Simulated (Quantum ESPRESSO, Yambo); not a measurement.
# TlBr (Pm-3m): G0W0 with Yambo, start to end, part 3 of 3

Wanted: ground state, empty states, screening and self-energy for TlBr (Pm-3m).

Quantum ESPRESSO 7.5 and Yambo 5.3.0; PBE and many-body steps on it, plane waves. Known limits of the many-body steps: not at the basis limit; no spin-orbit coupling; coarse k mesh.

So far. Step 3 (Bands along the symmetry lines): The gap is 1.864 eV, as in the run before at this level. Step 4 (Empty states on the mesh, 4×4×4 mesh, 423 bands): On this mesh the gap is 1.864 eV.

### Step 6. Screening and self-energy, 4×4×4 mesh, 184 bands, screening to 210.9 eV

Now the one-shot GW correction: screening in the RPA, then the self-energy of the levels asked for.

This step: G0W0 on PBE, plane waves, norm-conserving pseudopotentials.

gw2.in reads:

```
HF_and_locXC
gw0
dyson
ppa
em1d
rim_cut
RandQpts= 1000000
RandGvec= 1 RL
EXXRLvcs= 76 Ry
VXCRLvcs= 304 Ry
Chimod= "HARTREE"
% BndsRnXp
 1 | 184 |
%
NGsBlkXp= 15.5 Ry
% LongDrXp
 1 | 1 | 1 |
%
% GbndRnge
 1 | 184 |
%
DysSolver= "n"
ExtendOut
PPAPntXp= 27.21138 eV
% QPkrange
 3 | 3 | 18 | 21 |
 1 | 1 | 18 | 21 |
%
```

Started as:

```console
OMP_NUM_THREADS=1 mpirun -n 8 yambo -F gw2.in -J gw2 -C gw2 > gw2.log
```

The log of the run:

```text
 Yambo, version 5.3.0

 [02] CORE Variables Setup
 =========================

  [... cell, symmetries and grids as in the set-up ...]

  [02.05] Energies & Occupations
  ==============================

  [X] === General ===
  [X] Electronic Temperature                        :  0.000000  0.000000 [eV K]
  [X] Bosonic    Temperature                        :  0.000000  0.000000 [eV K]
  [X] Finite Temperature mode                       : no
  [X] El. density                                   :  0.60275E+24 [cm-3]
  [X] Fermi Level                                   :  7.529347 [eV]

  [X] === Gaps and Widths ===
  [X] Conduction Band Min                           :  1.864470 [eV]
  [X] Valence Band Max                              :  0.000000 [eV]
  [X] Filled Bands                                  :  19
  [X] Empty Bands                                   :    20   423
  [X] Direct Gap                                    :  1.864470 [eV]
  [X] Direct Gap localized at k                     :  3
  [X] Indirect Gap                                  :  1.864470 [eV]
  [X] Indirect Gap between kpts                     :  3  3
  [X] Last valence band width                       :  1.916832 [eV]
  [X] 1st conduction band width                     :  5.155642 [eV]

 [03] Transferred momenta grid and indexing
 ==========================================

 IBZ Q-points                                      :  10
 BZ  Q-points                                      :   64

 K/Q-points units:
 rlu = crystal or reduced units; cc = cartesian coordinates; iku = interal k-units

 Q [ 1]         [rlu]:  0.000000  0.000000  0.000000
 Q [ 2]         [rlu]:  0.000000  0.000000  0.250000
 Q [ 3]         [rlu]:  0.000000  0.000000 -0.500000
 Q [ 4]         [rlu]:  0.000000  0.250000  0.250000
 Q [ 5]         [rlu]:  0.000000  0.250000 -0.500000
 Q [ 6]         [rlu]:  0.000000 -0.500000 -0.500000
 Q [ 7]         [rlu]:  0.250000  0.250000  0.250000
 Q [ 8]         [rlu]:  0.250000  0.250000 -0.500000
 Q [ 9]         [rlu]:  0.250000 -0.500000 -0.500000
 Q [10]         [rlu]: -0.500000 -0.500000 -0.500000

 [04] Coloumb potential Random Integration (RIM)
 ===============================================

  [04.01] RIM initialization
  ==========================

  * Diagonal components only detected *

  8 x (sBL volume)        :  0.072879 [a.u.]
  sBZ random points       :  1000000
  Points outside the sBZ  :   7992674
  RL volume               :  0.583034 [a.u.]
  Integrated volume       :  0.583568 [a.u.]

  [04.02] RIM integrals
  =====================

  Gamma point sphere radius             :  0.075768 [a.u.]
  Points outside the sphere             :   799758
  [Int_sBZ(q=0) 1/q^2]*(Vol_sBZ)^(-1/3) =:  7.677921
                                 should be <:  7.795600

  Summary of Coulomb integrals for non-metallic bands |Q|[au] RIM/Bare

  Q [1] 0.100000E-4 0.984904 * Q [2] 0.208852 1.050352
  Q [4] 0.295361 1.048056 * Q [7] 0.361742 1.034451
  Q [3] 0.417703 1.019613 * Q [5] 0.467007 1.017752
  Q [8] 0.511580 1.015471 * Q [6] 0.590722 1.012155
  Q [9] 0.626555 1.010963 * Q [10] 0.723483 1.008585

 [WARNING] [Xp] User bands 1-184 break level degeneracy

 [05] Dipoles
 ============

  [05.01] Setup: observables and procedures
  =========================================

 [06] Dynamic Dielectric Matrix (PPA)
 ====================================

 [SLK-Inversion]  Pools        :  2
 [SLK-Inversion]  BLACS grid   :  2  2

 [WR./gw2//ndb.pp]---------------------------------------------------------------
  Brillouin Zone Q/K grids (IBZ/BZ)                :   10   64   10   64
  RL vectors                                       :   6031 [WF]
  Coulomb cutoff potential                         : none
  Electronic Temperature                           :  0.000000 [K]
  Bosonic    Temperature                           :  0.000000 [K]
  PPA    diel. fun.  energies                      : Perdew, Burke & Ernzerhof(X)+Perdew, Burke & Ernzerhof(C)
  wavefunctions                                    : Perdew, Burke & Ernzerhof(X)+Perdew, Burke & Ernzerhof(C)
  Global Gauge                                     : length
  X matrix size                                    :   485
  X band range                                     :    1  184
  X e/h energy range                               : -1.000000 -1.000000 [eV]
  X Time ordering                                  : R
  X Hxc Kernel                                     : HARTREE
  X Drude frequency                                :  0.000000  0.000000
  X poles                                          :  100.0000 [o/o]
  RL vectors in the sum                            :   6031
  [r,Vnl] included                                 : yes
  Field direction                                  :  0.577350E-5  0.577350E-5  0.577350E-5
  BZ energy Double Grid                            : no
  BZ energy DbGd points                            : 0
  BZ Q point size factor                           : -1.000000
  X Optical Averaged directions                    : none

 [07] Local Exchange-Correlation + Non-Local Fock
 ================================================

 [VXC] Plane waves :   38089
 [EXS] Plane waves :   4801

 QP @ state[ 1 ] K range:  1  1
 QP @ state[ 1 ] b range:  18  21
 QP @ state[ 2 ] K range:  3  3
 QP @ state[ 2 ] b range:  18  21

 [xc] Functional : Perdew, Burke & Ernzerhof(X)+Perdew, Burke & Ernzerhof(C)
 [xc] LIBXC used to calculate xc functional
  PP Number of Atomic Species                      :  2
  NLCC RL compoments                               :   38089
  PP Number of Atomic Species                      :  2
  NLCC RL compoments                               :   38089

 [xc] E_xc :  -27.31938 [Ha]
      E_xc :  -54.63876 [Ry]

  Local XC kind (lXC) : Perdew, Burke & Ernzerhof(X)+Perdew, Burke & Ernzerhof(C)
  Non-Local XC kind (nlXC) : Hartree-Fock

  Corrections @ K [1] :  [eV]
 <18|nlXC|18> = -18.77180  0.46180E-17 <18|lXC|18> = -13.88547  0.23602E-16
 <19|nlXC|19> = -18.77189 -0.12616E-16 <19|lXC|19> = -13.88547  0.47204E-16
 <20|nlXC|20> = -4.239407 -0.71376E-18 <20|lXC|20> = -8.545528  0.000000
 <21|nlXC|21> = -4.239407  0.17141E-17 <21|lXC|21> = -8.545528  0.28323E-15

  Corrections @ K [3] :  [eV]
 <18|nlXC|18> = -19.69449 -0.46031E-17 <18|lXC|18> = -14.77905  0.37763E-15
 <19|nlXC|19> = -18.25607  0.29624E-17 <19|lXC|19> = -14.94127  0.14161E-15
 <20|nlXC|20> = -6.219972 -0.30024E-17 <20|lXC|20> = -9.447301 -0.94408E-16
 <21|nlXC|21> = -5.552751  0.30155E-18 <21|lXC|21> = -10.01644  0.94408E-16

 [08] Dyson equation: Newton solver
 ==================================

  [08.01] G0W0 (W PPA)
  ====================

  [  GW  ] Bands range     :    1  184
  [GW/PPA] G damping       :  0.100000 [eV]

  QP @ state[ 1 ] K range:  1  1
  QP @ state[ 1 ] b range:  18  21
  QP @ state[ 2 ] K range:  3  3
  QP @ state[ 2 ] b range:  18  21

   Sc/G bands                                       :    1  184
   Sc/G damping                                     :  0.100000 ev
   Sc bands terminator                              : no
   Sx RL components                                 :   4801

   QP @ state[ 1 ] K range                          :  1  1
   QP @ state[ 1 ] b range                          :  18  21
   QP @ state[ 2 ] K range                          :  3  3
   QP @ state[ 2 ] b range                          :  18  21
   GF energies kind                                 : Perdew, Burke & Ernzerhof(X)+Perdew, Burke & Ernzerhof(C)
   GF WF`s kind                                     : Perdew, Burke & Ernzerhof(X)+Perdew, Burke & Ernzerhof(C)
   Xs energies kind                                 : Perdew, Burke & Ernzerhof(X)+Perdew, Burke & Ernzerhof(C)
   Xs WF`s kind                                     : Perdew, Burke & Ernzerhof(X)+Perdew, Burke & Ernzerhof(C)

 [11] Game Over & Game summary
```

Numbers from this step:

* G0W0 gap on the points computed: 3.472 eV
* starting gap on the mesh: 1.864 eV
* k of the valence top: 0, 0, -0.5
* k of the conduction bottom: 0, 0, -0.5
* least direct G0W0 gap on the computed points: 3.472 eV
* Z at the valence top: 0.8086
* Z at the conduction bottom: 0.8330

The gap on the mesh goes from 1.86 eV to 3.47 eV, a correction of +1.61 eV.

Limits: finite bands, cutoff and mesh; no spin-orbit coupling; coarse k mesh. v1 is the top filled band, c1 the lowest empty one. The levels before and after the correction (eV, zero at the valence-band top of each column):

```csv
,conduction bottom,valence top
Kohn-Sham,1.86,0.00
G0W0,3.47,0.00
```

```csv
,level,energy (eV)
Kohn-Sham,(0 0 -0.5) v2,-0.801
Kohn-Sham,(0 0 -0.5) v1,0.000
Kohn-Sham,(0 0 -0.5) c1,1.864
Kohn-Sham,(0 0 -0.5) c2,5.773
G0W0,(0 0 -0.5) v2,-1.141
G0W0,(0 0 -0.5) v1,0.000
G0W0,(0 0 -0.5) c1,3.472
G0W0,(0 0 -0.5) c2,7.804
```

### Step 7. Where the time went

Times are wall times on the hardware named with each run, good to a factor of about two.

```csv
step,time,memory (GiB)
ground state,5.8 s,0.56
bands along the symmetry lines,3.5 s,0.47
empty states on the mesh,58 s,1.2
```

### Step 8. Summary of results

* PBE gap: 1.86 eV, direct
* G0W0 gap on the mesh: 3.47 eV
* GW settings: 4×4×4 mesh, 184 bands, screening to 210.9 eV, Godby-Needs plasmon pole
* known limits: not at the basis limit; no spin-orbit coupling; coarse k mesh

In words: G0W0 moves the gap on the mesh from 1.86 eV to 3.47 eV (+1.61 eV), with Z of 0.81 and 0.83 at the edges. Only 2 of the mesh's irreducible points were corrected, so a valley elsewhere could overtake. The dearest step here is «screening and self-energy». Bands and cutoff are finite, so the gap is not at the basis limit. The miss can reach some tenths of an eV and take either sign; the mesh is an error of its own. In the G0W0 run levels were corrected at 2 k points alone, so a gap called «on the mesh» is the least over those, and an edge elsewhere would be missed. The 4×4×4 mesh is coarse for this cell, which bears on the long-range parts of exchange and screening. Where an edge is built on 6p states of lead, bismuth or thallium, scalar-relativistic gaps usually stand too wide, by a few tenths to over one eV. The many-body steps are scalar-relativistic: spin-orbit coupling is not in them.

[Paths, hosts, dates, memory and timing lines, banners, echoed tables and standing remarks are left out of the program output.]

[Logs are printed without paths, hosts, clocks, repeated set-up lines and the standing remarks that a program may print on its own settings, such as how far it seeks lower states.]

[Runs of the session that timed out or met a known fault of the program may be left out.]

[Hosts, paths, dates, database ids (printed as entryN), source tags and the programs' standing remarks are cut or masked in the printed files.]
